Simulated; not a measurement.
## C_i (10-fold void) in C (Fd-3m), charge +2

One charge state (+2) of a self-interstitial in C (Fd-3m), run in a cell of 128 host atoms with 1 C put in.

Method: plane-wave PAW DFT, PBEsol; relaxation and single points of a defect supercell at fixed charge in a uniform background.

### 1. Starting point

The cell holds 129 atoms: 129 C. Cell: a = 10.052 Å, b = 10.052 Å, c = 10.052 Å, α = 60.0°, β = 60.0°, γ = 60.0°. It derives from C (space group Fd-3m). Nearest the centre at fractional (0.188, 0.688, 0.688): C129 at 0.00 Å, C63 at 1.54 Å, C31 at 1.54 Å, C61 at 1.54 Å, C55 at 1.54 Å, C56 at 1.78 Å, C62 at 1.78 Å, C32 at 1.78 Å. The cell carries charge +2.

Known beforehand: the electronic dielectric constant, 5.87, and the static one, 5.87, from a response run on this crystal (DFPT, PBEsol) at that run's own cell.

The cell's shortest repeat is 10.1 Å.

The run is spin-polarised, with the moment locked to 2 μB.

### 2. Relaxing the atoms, PBEsol

Random displacements of about 0.05 Å break the site symmetry at the start, so that the relaxation can reach a distorted minimum if there is one. Forces are taken at one point at (¼, ¼, ¼). The cell holds 2 electrons fewer than the neutral one, with a uniform background that keeps it neutral on the whole. The moment is locked at 2 μB to get this spin state; other moments, where tried, are runs of their own.

The input, qp2_M2.relax/input.yaml:

```yaml
crystal:
  lattice:
    - [0.0, 7.107606, 7.107606]
    - [7.107606, 0.0, 7.107606]
    - [7.107606, 7.107606, 0.0]
  atoms:
    - { symbol: C, position: [0.0, 0.0, 0.0] }
    - { symbol: C, position: [0.0625, 0.0625, 0.0625] }
[... 2 atom lines left out ...]
    - { symbol: C, position: [0.0, 0.0, 0.5] }
    - { symbol: C, position: [0.0625, 0.0625, 0.5625] }
    - { symbol: C, position: [0.0, 0.0, 0.75] }
[... 9 atom lines left out ...]
    - { symbol: C, position: [0.0, 0.5, 0.0] }
    - { symbol: C, position: [0.0625, 0.5625, 0.0625] }
[... 3 atom lines left out ...]
    - { symbol: C, position: [0.0625, 0.5625, 0.5625] }
    - { symbol: C, position: [0.0, 0.5, 0.75] }
    - { symbol: C, position: [0.0625, 0.5625, 0.8125] }
    - { symbol: C, position: [0.0, 0.75, 0.0] }
[... 3 atom lines left out ...]
    - { symbol: C, position: [0.0, 0.75, 0.5] }
    - { symbol: C, position: [0.0625, 0.8125, 0.5625] }
    - { symbol: C, position: [0.0, 0.75, 0.75] }
    - { symbol: C, position: [0.0625, 0.8125, 0.8125] }
[... 2 atom lines left out ...]
    - { symbol: C, position: [0.25, 0.0, 0.25] }
[... 1 atom line left out ...]
    - { symbol: C, position: [0.25, 0.0, 0.5] }
[... 1 atom line left out ...]
    - { symbol: C, position: [0.25, 0.0, 0.75] }
[... 1 atom line left out ...]
    - { symbol: C, position: [0.25, 0.25, 0.0] }
[... 5 atom lines left out ...]
    - { symbol: C, position: [0.25, 0.25, 0.75] }
    - { symbol: C, position: [0.3125, 0.3125, 0.8125] }
    - { symbol: C, position: [0.25, 0.5, 0.0] }
    - { symbol: C, position: [0.3125, 0.5625, 0.0625] }
[... 2 atom lines left out ...]
    - { symbol: C, position: [0.25, 0.5, 0.5] }
    - { symbol: C, position: [0.3125, 0.5625, 0.5625] }
    - { symbol: C, position: [0.25, 0.5, 0.75] }
    - { symbol: C, position: [0.3125, 0.5625, 0.8125] }
    - { symbol: C, position: [0.25, 0.75, 0.0] }
[... 1 atom line left out ...]
    - { symbol: C, position: [0.25, 0.75, 0.25] }
    - { symbol: C, position: [0.3125, 0.8125, 0.3125] }
    - { symbol: C, position: [0.25, 0.75, 0.5] }
    - { symbol: C, position: [0.3125, 0.8125, 0.5625] }
    - { symbol: C, position: [0.25, 0.75, 0.75] }
    - { symbol: C, position: [0.3125, 0.8125, 0.8125] }
[... 14 atom lines left out ...]
    - { symbol: C, position: [0.5, 0.25, 0.75] }
[... 5 atom lines left out ...]
    - { symbol: C, position: [0.5, 0.5, 0.5] }
    - { symbol: C, position: [0.5625, 0.5625, 0.5625] }
    - { symbol: C, position: [0.5, 0.5, 0.75] }
[... 3 atom lines left out ...]
    - { symbol: C, position: [0.5, 0.75, 0.25] }
[... 1 atom line left out ...]
    - { symbol: C, position: [0.5, 0.75, 0.5] }
[... 1 atom line left out ...]
    - { symbol: C, position: [0.5, 0.75, 0.75] }
[... 7 atom lines left out ...]
    - { symbol: C, position: [0.75, 0.0, 0.75] }
[... 10 atom lines left out ...]
    - { symbol: C, position: [0.8125, 0.5625, 0.0625] }
[... 6 atom lines left out ...]
    - { symbol: C, position: [0.75, 0.75, 0.0] }
[... 5 atom lines left out ...]
    - { symbol: C, position: [0.75, 0.75, 0.75] }
    - { symbol: C, position: [0.8125, 0.8125, 0.8125] }
    - { symbol: C, position: [0.1875, 0.6875, 0.6875] }
  host:
    repeats: [4, 4, 4]
    atoms:
      - { symbol: C, position: [0.0, 0.0, 0.0] }
      - { symbol: C, position: [0.25, 0.25, 0.25] }
total_charge: 2
basis:
  ecutwfc: 420
  xc_grid: 2
hamiltonian:
  xc: pbesol
kpoints:
  mp_grid: { grid: [1, 1, 1], shift: [0.25, 0.25, 0.25] }
magnetization:
  spin_polarized: true
  initial_magnetization: 2
  spin_locking: { lock_magnetization: hard }
scf:
  occupations: { method: fixed }
  max_iter: 80
output:
  forces: true
  charged_corrections:
    epsilon: 5.87
    static_epsilon: 5.87
    defect_position: [0.1875, 0.6875, 0.6875]
relax:
  f_tol: 0.02
  max_steps: 80
  random_displacement: { amplitude: 0.05, seed: 6625 }
checkpoint:
  write: "../qp2_M2.relax.run"
  compress: false
  write_wavefunctions: true
  write_every: 100000
```

Launch:

```console
$ dft run input.yaml --threads 8 --pin off --max-ram 22609MiB --backend cpu --events-out ev --progress --plain --runs-dir out
```

Numbers of over 12 decimals in the logs are rounded to 6 here.

Output:

```text
[... repeated set-up lines and file paths are left out, and long positions are rounded to six places ...]
Engine: dft, aarch64-unknown-linux-gnu
Pseudopotentials: kind: paw
Pseudopotential: C, paw, valence charge 4, recommended cutoff 420 eV (normal), C.paw
Functional definition: PBEsol
  exchange = pbesol_x
  correlation = pbesol_c
Crystal: 129 atoms, lattice volume = 718.125 Å³
Basis set: ecut = 420 eV, 14163 PW (Γ), exchange–correlation on 144×144×144 points (8 copies of the dense FFT grid, shifted against one another)
Bands: 387, of which v1, the nominal top of the filled ones, is band 257 counted from 1 (256 counted from 0)
Symmetry: 1 space group operations
k-points: 1
Non-local potential: C, projectors of the file, l = 0: 2, l = 1: 2, l = 2: 1
PAW form: soft (Blöchl's): semilocal exchange-correlation on the pseudo side does not see the compensation charge
PAW frozen core: C, regenerated for the run's functional, and the local potential with it (the file was generated under x = pbe(κ = 0.804, μ = 0.219515), c = pbe(β = 0.066725))
PAW one-centre angular grid: C, 110 points (default); XC on 64 Gauss nodes
Initial density: superposition of atomic densities (chi_scale 0.1, normalization cell)
Starting moments: Σ|m| = 2 μB on 129 of 129 sites
Initial wavefunctions: pseudopotential atomic-orbital guess
Functional: x = pbesol(κ = 0.804, μ = 0.123457), c = pbesol(β = 0.046)
SCF iter   1: F=—  HF=-31851.991417 eV  |F-HF|=—  |Δ(HF+E_count)|=         —  Δρ=7.21e-2 (↑7.15e-2 ↓7.21e-2)  dr2=1.07e2  dr2_m=4.28e-1  M=2.000 μB ∫|m|=2.002 μB  β_m=0.30  ethr=3.10e-3  ⟨swp⟩=5.0  Hψ=2616  notcnv=0  defer=254
preconditioner: auto → Resta (q_TF=auto, 2.580 Å⁻¹)  ε∞=4.3  [insulator: Δε(μ)=0.148 eV  Ē_g=17.216 eV  n_scr=180 (ndim 8)  ℏωp=31.4 eV  f_vac=0.000  ε∞_Penn≈4.3]
spin=Collinear: Resta preconditioning applied to the charge; magnetization (m = ρ↑ − ρ↓) channel mixes plain (no charge-response kernel on spin).
SCF iter   2: F=—  HF=-31835.512315 eV  |F-HF|=—  |Δ(HF+E_count)|=    1.65e1  Δρ=5.21e-2 (↑5.20e-2 ↓5.21e-2)  dr2=5.60e1  dr2_m=2.75e-1  M=2.000 μB ∫|m|=2.005 μB  β_m=0.65  ethr=3.10e-3  ⟨swp⟩=3.0  Hψ=1309  notcnv=0  defer=254
SCF iter   3: F=—  HF=-31815.957719 eV  |F-HF|=—  |Δ(HF+E_count)|=    1.96e1  Δρ=4.28e-3 (↑4.28e-3 ↓4.19e-3)  dr2=3.32e-1  dr2_m=2.29e-3  M=2.000 μB ∫|m|=2.063 μB  β_m=0.67  ethr=3.10e-3  ⟨swp⟩=2.0  Hψ=1180  notcnv=0  defer=254
SCF iter   4: F=—  HF=-31816.058276 eV  |F-HF|=—  |Δ(HF+E_count)|=   1.01e-1  Δρ=2.04e-3 (↑2.04e-3 ↓1.90e-3)  dr2=4.75e-2  dr2_m=1.06e-3  M=2.000 μB ∫|m|=2.072 μB  β_m=0.83  ethr=6.46e-5  ⟨swp⟩=3.0  Hψ=1313  notcnv=0  defer=256
SCF iter   5: F=—  HF=-31816.102920 eV  |F-HF|=—  |Δ(HF+E_count)|=   4.46e-2  Δρ=3.63e-4 (↑3.63e-4 ↓3.03e-4)  dr2=2.75e-3  dr2_m=5.77e-5  M=2.000 μB ∫|m|=2.076 μB  β_m=0.80  ethr=9.23e-6  ⟨swp⟩=3.0  Hψ=945  notcnv=0  defer=256
SCF iter   6: F=—  HF=-31816.102767 eV  |F-HF|=—  |Δ(HF+E_count)|=   1.52e-4  Δρ=1.23e-4 (↑1.23e-4 ↓6.26e-5)  dr2=1.84e-4  dr2_m=1.84e-5  M=2.000 μB ∫|m|=2.077 μB  β_m=0.76  ethr=5.35e-7  ⟨swp⟩=2.0  Hψ=1253  notcnv=0  defer=256
SCF iter   7: F=—  HF=-31816.102800 eV  |F-HF|=—  |Δ(HF+E_count)|=   3.26e-5  Δρ=3.16e-5 (↑3.16e-5 ↓2.14e-5)  dr2=5.51e-6  dr2_m=1.32e-6  M=2.000 μB ∫|m|=2.077 μB  β_m=0.88  ethr=1.95e-9  ⟨swp⟩=2.0  Hψ=2274  notcnv=0
SCF iter   8: F=—  HF=-31816.102809 eV  |F-HF|=—  |Δ(HF+E_count)|=   8.61e-6  Δρ=1.46e-5 (↑1.46e-5 ↓4.62e-6)  dr2=1.49e-6  dr2_m=3.46e-7  M=2.000 μB ∫|m|=2.077 μB  β_m=0.86  ethr=1.07e-9  ⟨swp⟩=3.0  Hψ=1734  notcnv=0
SCF iter   9: F=-31816.102809 eV  HF=-31816.102809 eV  |F-HF|=2.47e-8  |Δ(HF+E_count)|=   2.05e-9  Δρ=4.99e-6 (↑4.99e-6 ↓1.35e-6)  dr2=1.01e-7  dr2_m=4.81e-8  M=2.000 μB ∫|m|=2.078 μB  ethr=2.90e-10  ⟨swp⟩=2.5  Hψ=1298  notcnv=0
SCF 1 converged in 9 iterations: F = -31816.102809 eV  dr2 = 1.01e-7
  greatest PAW one-centre occupation: 0.861 electrons in one spin orbital (limit 2), on the C atom at site 128 (counted from 0), in its partial waves of l = 0
relax step   1: F+E_penalty+E_count = -31816.10280860 eV  Δ(F+E_penalty+E_count) = +0.000e0 eV  max|allowed force component| = 6.694e0 eV/Å  Δτ_max = 0.0000 Å  (9 SCF iters, dr2 threshold 1.00e-5 eV, accepted)
[... the SCF cycles and remarks between the steps are left out from here to the last step ...]
relax step   2: F+E_penalty+E_count = -31823.73753873 eV  Δ(F+E_penalty+E_count) = -7.635e0 eV  max|allowed force component| = 4.189e0 eV/Å  Δτ_max = 0.1000 Å  (6 SCF iters, dr2 threshold 1.00e-4 eV, accepted)
relax step   3: F+E_penalty+E_count = -31826.16070416 eV  Δ(F+E_penalty+E_count) = -2.423e0 eV  max|allowed force component| = 2.884e0 eV/Å  Δτ_max = 0.2000 Å  (6 SCF iters, dr2 threshold 1.00e-4 eV, accepted)
relax step   4: F+E_penalty+E_count = -31826.94774576 eV  Δ(F+E_penalty+E_count) = -7.870e-1 eV  max|allowed force component| = 3.148e0 eV/Å  Δτ_max = 0.2000 Å  (6 SCF iters, dr2 threshold 1.00e-4 eV, accepted)
relax step   5: F+E_penalty+E_count = -31828.04927076 eV  Δ(F+E_penalty+E_count) = -1.102e0 eV  max|allowed force component| = 4.319e0 eV/Å  Δτ_max = 0.1903 Å  (8 SCF iters, dr2 threshold 1.00e-4 eV, accepted)
relax step   6: F+E_penalty+E_count = -31829.53373866 eV  Δ(F+E_penalty+E_count) = -1.484e0 eV  max|allowed force component| = 5.302e0 eV/Å  Δτ_max = 0.1932 Å  (8 SCF iters, dr2 threshold 1.00e-4 eV, accepted)
relax step   7: F+E_penalty+E_count = -31831.35856025 eV  Δ(F+E_penalty+E_count) = -1.825e0 eV  max|allowed force component| = 2.595e0 eV/Å  Δτ_max = 0.2000 Å  (7 SCF iters, dr2 threshold 1.00e-4 eV, accepted)
relax step   8: F+E_penalty+E_count = -31831.75985997 eV  Δ(F+E_penalty+E_count) = -4.013e-1 eV  max|allowed force component| = 4.970e0 eV/Å  Δτ_max = 0.1547 Å  (7 SCF iters, dr2 threshold 1.00e-4 eV, accepted)
relax step   9: F+E_penalty+E_count = -31832.61099709 eV  Δ(F+E_penalty+E_count) = -8.511e-1 eV  max|allowed force component| = 1.062e0 eV/Å  Δτ_max = 0.1336 Å  (8 SCF iters, dr2 threshold 1.00e-4 eV, accepted)
relax step  10: F+E_penalty+E_count = -31832.56896966 eV  Δ(F+E_penalty+E_count) = +4.203e-2 eV  max|allowed force component| = 1.537e0 eV/Å  Δτ_max = 0.0567 Å  (6 SCF iters, dr2 threshold 7.04e-5 eV, rejected (line search))
relax step  11: F+E_penalty+E_count = -31832.65889925 eV  Δ(F+E_penalty+E_count) = -4.790e-2 eV  max|allowed force component| = 1.902e-1 eV/Å  Δτ_max = 0.0284 Å  (8 SCF iters, accepted)
relax step  12: F+E_penalty+E_count = -31832.66212077 eV  Δ(F+E_penalty+E_count) = -3.222e-3 eV  max|allowed force component| = 4.459e-2 eV/Å  Δτ_max = 0.0079 Å  (6 SCF iters, dr2 threshold 2.26e-6 eV, accepted)
relax step  13: F+E_penalty+E_count = -31832.66267715 eV  Δ(F+E_penalty+E_count) = -5.564e-4 eV  max|allowed force component| = 2.293e-2 eV/Å  Δτ_max = 0.0014 Å  (6 SCF iters, accepted)
SCF iter   1: F=—  HF=-31832.663610 eV  |F-HF|=—  |Δ(HF+E_count)|=         —  Δρ=7.86e-5 (↑4.75e-5 ↓7.86e-5)  dr2=5.39e-5  dr2_m=5.37e-6  M=2.000 μB ∫|m|=2.075 μB  β_m=0.30  ethr=7.08e-8  ⟨swp⟩=4.5  Hψ=1458  notcnv=0  defer=250
SCF iter   2: F=—  HF=-31832.662821 eV  |F-HF|=—  |Δ(HF+E_count)|=   7.89e-4  Δρ=5.57e-5 (↑3.15e-5 ↓5.57e-5)  dr2=2.45e-5  dr2_m=2.67e-6  M=2.000 μB ∫|m|=2.075 μB  β_m=0.61  ethr=1.05e-8  ⟨swp⟩=1.0  Hψ=790  notcnv=0  defer=247
SCF iter   3: F=—  HF=-31832.662815 eV  |F-HF|=—  |Δ(HF+E_count)|=   6.31e-6  Δρ=1.76e-5 (↑1.76e-5 ↓6.26e-6)  dr2=3.35e-6  dr2_m=4.48e-7  M=2.000 μB ∫|m|=2.075 μB  β_m=0.52  ethr=4.76e-9  ⟨swp⟩=2.0  Hψ=1039  notcnv=0  defer=247
iter 4 did not close the SCF: its close was put off for a magnetic moment that had not settled (scf_convergence_deferred on its scf_iter line)
SCF iter   4: F=-31832.662814 eV  HF=-31832.662814 eV  |F-HF|=1.37e-8  |Δ(HF+E_count)|=   3.46e-7  Δρ=2.44e-6 (↑1.33e-6 ↓2.44e-6)  dr2=5.05e-8  dr2_m=8.80e-9  M=2.000 μB ∫|m|=2.075 μB  β_m=0.56  ethr=1.95e-11  ⟨swp⟩=3.0  Hψ=2320  notcnv=0
iter 5 did not close the SCF: its close was put off for a magnetic moment that had not settled (scf_convergence_deferred on its scf_iter line)
SCF iter   5: F=-31832.662814 eV  HF=-31832.662814 eV  |F-HF|=1.53e-10  |Δ(HF+E_count)|=   7.68e-9  Δρ=1.03e-6 (↑1.03e-6 ↓8.99e-7)  dr2=8.00e-9  dr2_m=3.18e-9  M=2.000 μB ∫|m|=2.075 μB  β_m=0.74  ethr=9.83e-12  ⟨swp⟩=1.0  Hψ=1795  notcnv=0
SCF iter   6: F=-31832.662814 eV  HF=-31832.662814 eV  |F-HF|=8.08e-10  |Δ(HF+E_count)|=   3.11e-9  Δρ=5.51e-7 (↑5.51e-7 ↓1.57e-7)  dr2=1.84e-9  dr2_m=6.73e-10  M=2.000 μB ∫|m|=2.075 μB  ethr=1.56e-12  ⟨swp⟩=1.0  Hψ=1824  notcnv=0
SCF 14 converged in 6 iterations: F = -31832.662814 eV  dr2 = 1.84e-9
relax step  14: F+E_penalty+E_count = -31832.66281441 eV  Δ(F+E_penalty+E_count) = -1.373e-4 eV  max|allowed force component| = 1.317e-2 eV/Å  Δτ_max = 0.0008 Å  (6 SCF iters, accepted)
NSCF: frozen V_eff on 1 k-points
the band table was solved once a step of the walk had ended and its energy, with any forces and stress, was formed, with the checks that follow a solve (3626 applications of the Hamiltonian). They found nothing against the state; [...]
SCF converged after 6 iterations
Stability checked in part: among states of this total moment the steps that led to this state did not find it unstable. No probe was made; neither looks for a lower state of another moment (fixed_total_moment; see scf.lower_state_search)
Magnetization: 2.0000 μB (258.0000 up, 256.0000 down)
Absolute magnetization: 2.0740 μB (∫|ρ↑−ρ↓|, with the PAW one-centre terms)
Spin contamination: 0.0072 ħ² per cell (⟨S²⟩ above its minimum at these occupations)
Per-site moments (μB) at R_I (Å): [(0.00502887, 0.632463), (0.00582845, 0.632713), (0.00617349, 0.633026), [... 126 left out ...]
Free energy (F): -31832.662814 eV
Harris-Foulkes:  -31832.662814 eV  (|F-HF|=8.08e-10)
Internal energy: -31832.662814 eV  (E = F + TS)
E sigma→0 (E₀):  -31832.662814 eV
Fermi energy:    13.762384 (↑ 14.027301, ↓ 13.296862) eV
--- Per-component energies (eV) ---
  E_band       = 2306.998300
  E_kinetic    = 11913.061436
  E_local      = -7818.452643  (includes V_loc(G=0)·N_el)
  E_nonlocal   = 3453.059555
  E_hartree    = 1702.066280
  E_xc         = -6233.857216
  E_vxc        = -7761.986508  (∫ρ·V_xc dr)
  E_paw        = -12304.306054  (= ΣΔE_a)
  E_vpaw       = -882.817230  (= ΣTr[D̂ρ^β])
  E_aug_tail   = 0.001117  (compensation charges beyond the density's cutoff)
  E_ewald      = -22546.957254
  E_core_change = 2.721965  (= ΣΔE_core)
  E_smearing   = -0.000000  (= −TS)
  E_closure    = 0.000000  (closes the sum)
  E_deformation_potential = 43.944979  (in the stress; not in F)
  Σ components = -31832.662814   (vs F -31832.662814, Δ=0.00e0)
--- Forces (eV/Å), atoms counted from 1 ---
  atom   1  C     -0.00149947    -0.00105390     0.00431852
  atom   2  C      0.00280654     0.00115520    -0.00410738
  [... 21 atoms left out ...]
  atom  24  C     -0.00438938     0.00250082    -0.00105155
  [... 5 atoms left out ...]
  atom  30  C      0.00173620     0.00033848    -0.00380109
  atom  31  C     -0.00270609     0.00236175     0.00384099
  atom  32  C      0.00355762     0.00193962    -0.00267493
  [... 22 atoms left out ...]
  atom  55  C      0.00348036     0.00256457     0.00049976
  atom  56  C     -0.01255652    -0.00327471    -0.01316636
  [... 4 atoms left out ...]
  atom  61  C     -0.00173391    -0.00281086     0.00221495
  atom  62  C      0.00137300     0.00049175    -0.00247237
  atom  63  C     -0.00131820    -0.00333018    -0.00114856
  [... 65 atoms left out ...]
  atom 129  C      0.00607720    -0.00097835     0.00545636
  max |Σ_I F_I| component: 3.32e-5 eV/Å
--- Charged-cell corrections in eV (Makov–Payne, q = +2.000 e, ε = 5.870) ---
  F (periodic)     = -31832.662814  (uncorrected; the corrections below are reported, never added to it)
  E_corr1          = +1.582401  (monopole, q²α_M/2εL)
  F Makov-Payne    = -31831.080413  (F + E_corr1; no measured alignment; for a localised charge, not one spread in a band: unchecked)
  no potential alignment in this run, which stands beside a crystal: run the host's input off dft write-host-input, and read the two finished runs by dft place-levels (neither reads a slab, a wire or a sheet, whose cell leaves a vacuum)
--- Band table (eV) ---
  k-point 0 ↑: bands = ["-8.2429", "-7.4023", "-6.9214", "-6.6862", [... 379 left out ...] "24.5190", "24.5545", "24.5628", "24.6127"]
  k-point 0 ↓: bands = ["-8.1548", "-7.3148", "-6.8510", "-6.6531", [... 379 left out ...] "24.5434", "24.5783", "24.5903", "24.6290"]
--- Relaxed structure (14 steps of the walk, 13 accepted, 0 SCFs on fresh bases) ---
  F+E_penalty+E_count = -31832.66281441 eV   max|allowed force component| = 1.317e-2 eV/Å
  atoms:
    - { symbol: C, position: [-0.000481, 0.000555, -0.001460] }
    - { symbol: C, position: [0.061751, 0.062958, 0.061081] }
    [... 21 atoms left out ...]
    - { symbol: C, position: [0.049351, 0.566464, 0.809803] }
    [... 5 atoms left out ...]
    - { symbol: C, position: [0.058739, 0.815967, 0.559080] }
    - { symbol: C, position: [-0.007572, 0.755383, 0.746890] }
    - { symbol: C, position: [0.053616, 0.821457, 0.807921] }
    [... 22 atoms left out ...]
    - { symbol: C, position: [0.230362, 0.507561, 0.740193] }
    - { symbol: C, position: [0.356405, 0.518419, 0.857083] }
    [... 4 atoms left out ...]
    - { symbol: C, position: [0.246308, 0.755924, 0.493042] }
    - { symbol: C, position: [0.309358, 0.824335, 0.549673] }
    - { symbol: C, position: [0.238657, 0.773251, 0.730940] }
    [... 65 atoms left out ...]
    - { symbol: C, position: [0.265783, 0.609585, 0.766607] }
```

It took 4.4 min on 8 threads of Arm Neoverse V2, shared host; peak memory 3.4 GiB; 33 min of CPU time.

The steps of the relaxation:

```
step  energy less that of the first step (eV)  largest force component (eV/Å)
   1                                   0.0000                          6.6942
   2                                  -7.6347                          4.1892
   3                                 -10.0579                          2.8839
   4                                 -10.8449                          3.1483
   5                                 -11.9465                          4.3185
   6                                 -13.4309                          5.3018
   7                                 -15.2558                          2.5950
   8                                 -15.6571                          4.9696
   9                                 -16.5082                          1.0617
  10                                 -16.4662                          1.5372
  11                                 -16.5561                          0.1902
  12                                 -16.5593                          0.0446
  13                                 -16.5599                          0.0229
  14                                 -16.5600                          0.0132
```

Relaxation step 10 was tried and not accepted.

The atoms that moved most (Å, from the sites as typed, ahead of the random displacement, the mean shift of all atoms taken out):

```
atom      dx      dy      dz  length
C129   0.006   1.121   0.004   1.121
 C56   0.001   0.631   0.000   0.631
 C63   0.028  -0.214   0.086   0.232
 C55  -0.018  -0.207  -0.085   0.224
 C87  -0.025   0.185   0.081   0.203
 C49   0.019   0.182  -0.088   0.203
 C62  -0.009  -0.111   0.063   0.128
 C24   0.007  -0.110  -0.064   0.128
```

The largest force component ends at 0.0132 eV/Å, within the tolerance of 0.02 eV/Å. The energy fell by 16.56 eV, counted from the randomly displaced start.

Neighbours of C129 at the end:

```
atom  distance (Å)
 C56         1.287
 C63         1.403
 C55         1.407
 C32         2.171
 C54         2.179
 C49         2.180
 C87         2.184
 C62         2.211
 C24         2.218
```

Among the bonds that opened: C56–C55 1.54 to 2.18 Å; C56–C63 1.54 to 2.19 Å.

Among the atoms that came to bonding distance: C56–C129 1.29 Å (from 1.78).

[end of part 1 of 2]

[Logs are printed without paths, hosts, clocks, repeated set-up lines and the standing remarks that a program may print on its own settings, such as how far it seeks lower states.]

[Hosts, paths, dates, database ids (printed as entryN), source tags and the programs' standing remarks are cut or masked in the printed files.]

[A defect's name tells the site on which it was built; relaxed atoms can leave that site.]

[For some hosts the program warned that the k-mesh of the response run may be too coarse for force constants and the static dielectric constant; such warnings are not shown here.]
